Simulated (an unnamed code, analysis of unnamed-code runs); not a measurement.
## MgSc2S4 (Fd-3m), nudged elastic band: V_S hop (3.5 Å) (q = +2)

Wanted: path and barrier of a jump of S in MgSc2S4 (Fd-3m) at charge +2. The case: V_S hop (3.5 Å), in a cell of 112 host atoms with 1 S taken out.

Calculated with the unnamed code; plane-wave PAW DFT, PBEsol; nudged elastic band between two relaxed defect structures at fixed charge in a uniform background.

Most raw output is cut from this account.

## (1) Starting point

The cell holds 111 atoms: 16 Mg, 32 Sc and 63 S. Cell: a = 14.963 Å, b = 14.963 Å, c = 14.963 Å, α = 60.0°, β = 60.0°, γ = 60.0°. It derives from MgSc2S4 (space group Fd-3m). Nearest the centre at fractional (0.317, 0.434, 0.816): S23 at 1.75 Å, Sc46 at 1.87 Å, Sc17 at 1.87 Å, S22 at 3.03 Å, S26 at 3.03 Å, Sc75 at 3.17 Å, Sc4 at 3.17 Å, S52 at 3.31 Å. The cell carries charge +2.

The cell's shortest repeat is 15.0 Å.

## (2) Relaxation of the start point, charge +2

The ends come first: from an unrelaxed start the top is counted from too high an energy, and the barrier comes out too low. Small random displacements break the symmetry of the ideal sites, so that the defect can distort if it gains by it. The charge of +2 is set by the electron count, and a uniform background keeps the cell neutral.

qp2_c112k1s.start/input.yaml reads:

```yaml
crystal:
  lattice:
    - [0.0, 10.5807131, 10.5807131]
    - [10.5807131, 0.0, 10.5807131]
    - [10.5807131, 10.5807131, 0.0]
  atoms:
    - { symbol: Mg, position: [0.0, 0.0, 0.0] }
    - { symbol: Mg, position: [0.125, 0.125, 0.125] }
[... 1 atom line left out ...]
    - { symbol: Sc, position: [0.3125, 0.3125, 0.0625] }
[... 2 atom lines left out ...]
    - { symbol: S, position: [0.42537582, 0.19154139, 0.19154139] }
    - { symbol: S, position: [0.43345861, 0.43345861, 0.43345861] }
[... 2 atom lines left out ...]
    - { symbol: S, position: [0.19154139, 0.19154139, 0.19154139] }
[... 2 atom lines left out ...]
    - { symbol: S, position: [0.19154139, 0.42537582, 0.19154139] }
[... 2 atom lines left out ...]
    - { symbol: Sc, position: [0.3125, 0.3125, 0.8125] }
    - { symbol: Sc, position: [0.3125, 0.3125, 0.5625] }
    - { symbol: Sc, position: [0.3125, 0.0625, 0.8125] }
    - { symbol: Sc, position: [0.0625, 0.3125, 0.8125] }
    - { symbol: S, position: [0.42537582, 0.19154139, 0.69154139] }
    - { symbol: S, position: [0.43345861, 0.43345861, 0.93345861] }
    - { symbol: S, position: [0.19962418, 0.43345861, 0.93345861] }
    - { symbol: S, position: [0.19154139, 0.19154139, 0.92537582] }
    - { symbol: S, position: [0.19154139, 0.19154139, 0.69154139] }
    - { symbol: S, position: [0.43345861, 0.19962418, 0.93345861] }
    - { symbol: S, position: [0.19154139, 0.42537582, 0.69154139] }
    - { symbol: Mg, position: [0.0, 0.5, 0.0] }
    - { symbol: Mg, position: [0.125, 0.625, 0.125] }
[... 7 atom lines left out ...]
    - { symbol: S, position: [0.19154139, 0.69154139, 0.42537582] }
[... 1 atom line left out ...]
    - { symbol: S, position: [0.43345861, 0.69962418, 0.43345861] }
[... 3 atom lines left out ...]
    - { symbol: Mg, position: [0.125, 0.625, 0.625] }
    - { symbol: Sc, position: [0.3125, 0.8125, 0.8125] }
    - { symbol: Sc, position: [0.3125, 0.8125, 0.5625] }
    - { symbol: Sc, position: [0.3125, 0.5625, 0.8125] }
    - { symbol: Sc, position: [0.0625, 0.8125, 0.8125] }
    - { symbol: S, position: [0.42537582, 0.69154139, 0.69154139] }
[... 2 atom lines left out ...]
    - { symbol: S, position: [0.19154139, 0.69154139, 0.92537582] }
    - { symbol: S, position: [0.19154139, 0.69154139, 0.69154139] }
[... 2 atom lines left out ...]
    - { symbol: S, position: [0.19154139, 0.92537582, 0.69154139] }
    - { symbol: Mg, position: [0.5, 0.0, 0.0] }
[... 7 atom lines left out ...]
    - { symbol: S, position: [0.69962418, 0.43345861, 0.43345861] }
[... 3 atom lines left out ...]
    - { symbol: S, position: [0.93345861, 0.43345861, 0.19962418] }
[... 2 atom lines left out ...]
    - { symbol: Mg, position: [0.625, 0.125, 0.625] }
[... 1 atom line left out ...]
    - { symbol: Sc, position: [0.8125, 0.3125, 0.5625] }
[... 1 atom line left out ...]
    - { symbol: Sc, position: [0.5625, 0.3125, 0.8125] }
[... 1 atom line left out ...]
    - { symbol: S, position: [0.93345861, 0.43345861, 0.93345861] }
[... 1 atom line left out ...]
    - { symbol: S, position: [0.69154139, 0.19154139, 0.92537582] }
    - { symbol: S, position: [0.69154139, 0.19154139, 0.69154139] }
[... 2 atom lines left out ...]
    - { symbol: S, position: [0.69154139, 0.42537582, 0.69154139] }
    - { symbol: Mg, position: [0.5, 0.5, 0.0] }
[... 13 atom lines left out ...]
    - { symbol: Mg, position: [0.5, 0.5, 0.5] }
    - { symbol: Mg, position: [0.625, 0.625, 0.625] }
[... 4 atom lines left out ...]
    - { symbol: S, position: [0.92537582, 0.69154139, 0.69154139] }
[... 4 atom lines left out ...]
    - { symbol: S, position: [0.93345861, 0.69962418, 0.93345861] }
[... 1 atom line left out ...]
    - { symbol: S, position: [0.69154139, 0.92537582, 0.69154139] }
total_charge: 2
basis:
  ecutwfc: 420
  xc_grid: 2
hamiltonian:
  xc: pbesol
kpoints:
  mp_grid: { grid: [1, 1, 1], shift: [0.25, 0.25, 0.25] }
scf:
  occupations: { method: fixed }
  max_iter: 100
output:
  forces: true
relax:
  f_tol: 0.02
  max_steps: 70
  random_displacement: { amplitude: 0.03, seed: 4102 }
```

Command:

```bash
dft run input.yaml --threads 32 --pin off --max-ram 84787MiB --backend cuda --events-out ev --progress --plain --runs-dir out --max-vram 78GiB
```

The job ended after 13 s (1 × NVIDIA GB200 with 32 threads of Arm Neoverse V2, shared host; peak memory 1.7 GiB).

The steps of the relaxation:

```csv
step,energy less that of the first step (eV),largest force component (eV/Å)
1,0.0000,2.3235
2,-1.5781,0.6001
3,-2.0467,0.3109
4,-2.1980,0.1989
5,-2.2618,0.1390
6,-2.3113,0.1209
7,-2.3621,0.1247
8,-2.4160,0.1242
9,-2.4670,0.0935
10,-2.4943,0.0438
11,-2.4941,0.0969
12,-2.4982,0.0219
13,-2.5008,0.0113
```

Relaxation step 11 was tried and not accepted.

The atoms that moved most (Å, from the sites as typed, ahead of the random displacement):

```
atom      dx      dy      dz  length
Mg98  -0.984  -0.984   0.988   1.706
Sc75   0.012   0.359  -0.013   0.360
Sc46   0.359   0.012  -0.013   0.359
Sc17   0.011   0.011  -0.352   0.352
Mg85  -0.130  -0.130   0.129   0.225
 S79  -0.008   0.197   0.007   0.197
 S51   0.196  -0.008   0.007   0.197
 S24  -0.008  -0.008  -0.191   0.191
```

Neighbours of S23 at the end:

| atom | distance (Å) |
| --- | --- |
| Mg28 | 2.477 |
| Sc17 | 2.538 |
| Sc46 | 2.539 |
| Sc4 | 2.592 |
| S22 | 3.434 |
| S26 | 3.435 |
| S52 | 3.616 |
| S27 | 3.617 |

This step gave:

- free energy: -154119.7668 eV
- r.m.s. move of the farther half of the atoms: 0.06605 Å
- largest move from the ideal geometry of this structure, a common shift of the far atoms taken out: 1.709 Å

The relaxation gained 2.501 eV and ended with a largest force component of 0.011 eV/Å.

## (3) Relaxation of the end point, charge +2

The end point is relaxed in the same cell and settings, so that the two energies compare. Atoms more than 3.2 Å from the middle of the hop start where the first relaxation left them, the nearer ones on or close to their ideal places, with small random displacements.

qp2_c112k1s.end/input.yaml reads:

```yaml
crystal:
  lattice:
    - [0.0, 10.5807131, 10.5807131]
    - [10.5807131, 0.0, 10.5807131]
    - [10.5807131, 10.5807131, 0.0]
  atoms:
    - { symbol: Mg, position: [-0.0001064, -0.00020809, 0.00056349] }
    - { symbol: Mg, position: [0.12075604, 0.12065162, 0.13467223] }
[... 1 atom line left out ...]
    - { symbol: Sc, position: [0.3125, 0.3125, 0.0625] }
[... 12 atom lines left out ...]
    - { symbol: Sc, position: [0.3125, 0.3125, 0.8125] }
[... 3 atom lines left out ...]
    - { symbol: S, position: [0.42286495, 0.19267122, 0.69753449] }
    - { symbol: S, position: [0.43345861, 0.43345861, 0.93345861] }
    - { symbol: S, position: [0.433675, 0.433675, 0.698976] }
[... 2 atom lines left out ...]
    - { symbol: S, position: [0.43345861, 0.19962418, 0.93345861] }
    - { symbol: S, position: [0.19277825, 0.42275339, 0.69753427] }
    - { symbol: Mg, position: [0.00199368, 0.49936807, -0.00069297] }
[... 14 atom lines left out ...]
    - { symbol: Mg, position: [0.12700539, 0.62374914, 0.62564361] }
[... 2 atom lines left out ...]
    - { symbol: Sc, position: [0.3125, 0.5625, 0.8125] }
[... 5 atom lines left out ...]
    - { symbol: S, position: [0.19280419, 0.68693943, 0.69768082] }
[... 22 atom lines left out ...]
    - { symbol: Sc, position: [0.5625, 0.3125, 0.8125] }
[... 35 atom lines left out ...]
    - { symbol: S, position: [0.69245987, 0.92731723, 0.6878198] }
total_charge: 2
basis:
  ecutwfc: 420
  xc_grid: 2
hamiltonian:
  xc: pbesol
kpoints:
  mp_grid: { grid: [1, 1, 1], shift: [0.25, 0.25, 0.25] }
scf:
  occupations: { method: fixed }
  max_iter: 100
output:
  forces: true
relax:
  f_tol: 0.02
  max_steps: 70
  random_displacement: { amplitude: 0.01, seed: 4102 }
```

The job ended after 20 s (1 × NVIDIA GB200 with 32 threads; peak memory 1.7 GiB).

Step by step:

| step | energy less that of the first step (eV) | largest force component (eV/Å) |
| --- | --- | --- |
| 1 | 0.0000 | 2.1143 |
| 2 | -1.3732 | 0.4889 |
| 3 | -1.8449 | 0.3038 |
| 4 | -1.9719 | 0.1934 |
| 5 | -2.0348 | 0.0945 |
| 6 | -2.0718 | 0.0901 |
| 7 | -2.1024 | 0.0696 |
| 8 | -2.1359 | 0.0797 |
| 9 | -2.1689 | 0.0596 |
| 10 | -2.1925 | 0.0658 |
| 11 | -2.1978 | 0.0686 |
| 12 | -2.2184 | 0.1005 |
| 13 | -2.2724 | 0.1961 |
| 14 | -2.3643 | 0.3058 |
| 15 | -2.4971 | 0.3865 |
| 16 | -2.6511 | 0.4040 |
| 17 | -2.7807 | 0.2133 |
| 18 | -2.8601 | 0.0794 |
| 19 | -2.8637 | 0.0416 |
| 20 | -2.8647 | 0.0106 |

The atoms that moved most (Å, from the sites as typed, ahead of the random displacement):

```
atom      dx      dy      dz  length
Mg28   1.001  -1.000  -0.997   1.731
Mg98   0.995   0.993  -0.999   1.724
Mg85   0.259  -0.004  -0.258   0.366
Sc46  -0.017   0.012   0.362   0.362
 Sc4  -0.016   0.356   0.016   0.357
Sc17  -0.354   0.011   0.015   0.355
 S51  -0.276   0.041   0.015   0.279
 S48  -0.015  -0.045   0.275   0.279
```

Neighbours of S23 at the end:

```
atom  distance (Å)
Mg98         2.478
Sc17         2.537
Sc46         2.538
Sc75         2.593
 S22         3.433
 S26         3.435
 S52         3.617
 S27         3.617
```

Numbers from this step:

| Quantity | Value |
| --- | --- |
| free energy | -154119.7670 eV |
| r.m.s. move of the farther half of the atoms | 0.06676 Å |
| largest move from the ideal geometry of this structure, a common shift of the far atoms taken out | 1.712 Å |

The relaxation gained 2.865 eV and ended with a largest force component of 0.011 eV/Å. The end lies within 1 meV of the start.

(Part 1 of 2 ends here.)

[Logs are printed without paths, hosts, clocks, repeated set-up lines and the standing remarks that a program may print on its own settings, such as how far it seeks lower states.]

[Hosts, paths, dates, database ids (printed as entryN), source tags and the programs' standing remarks are cut or masked in the printed files.]
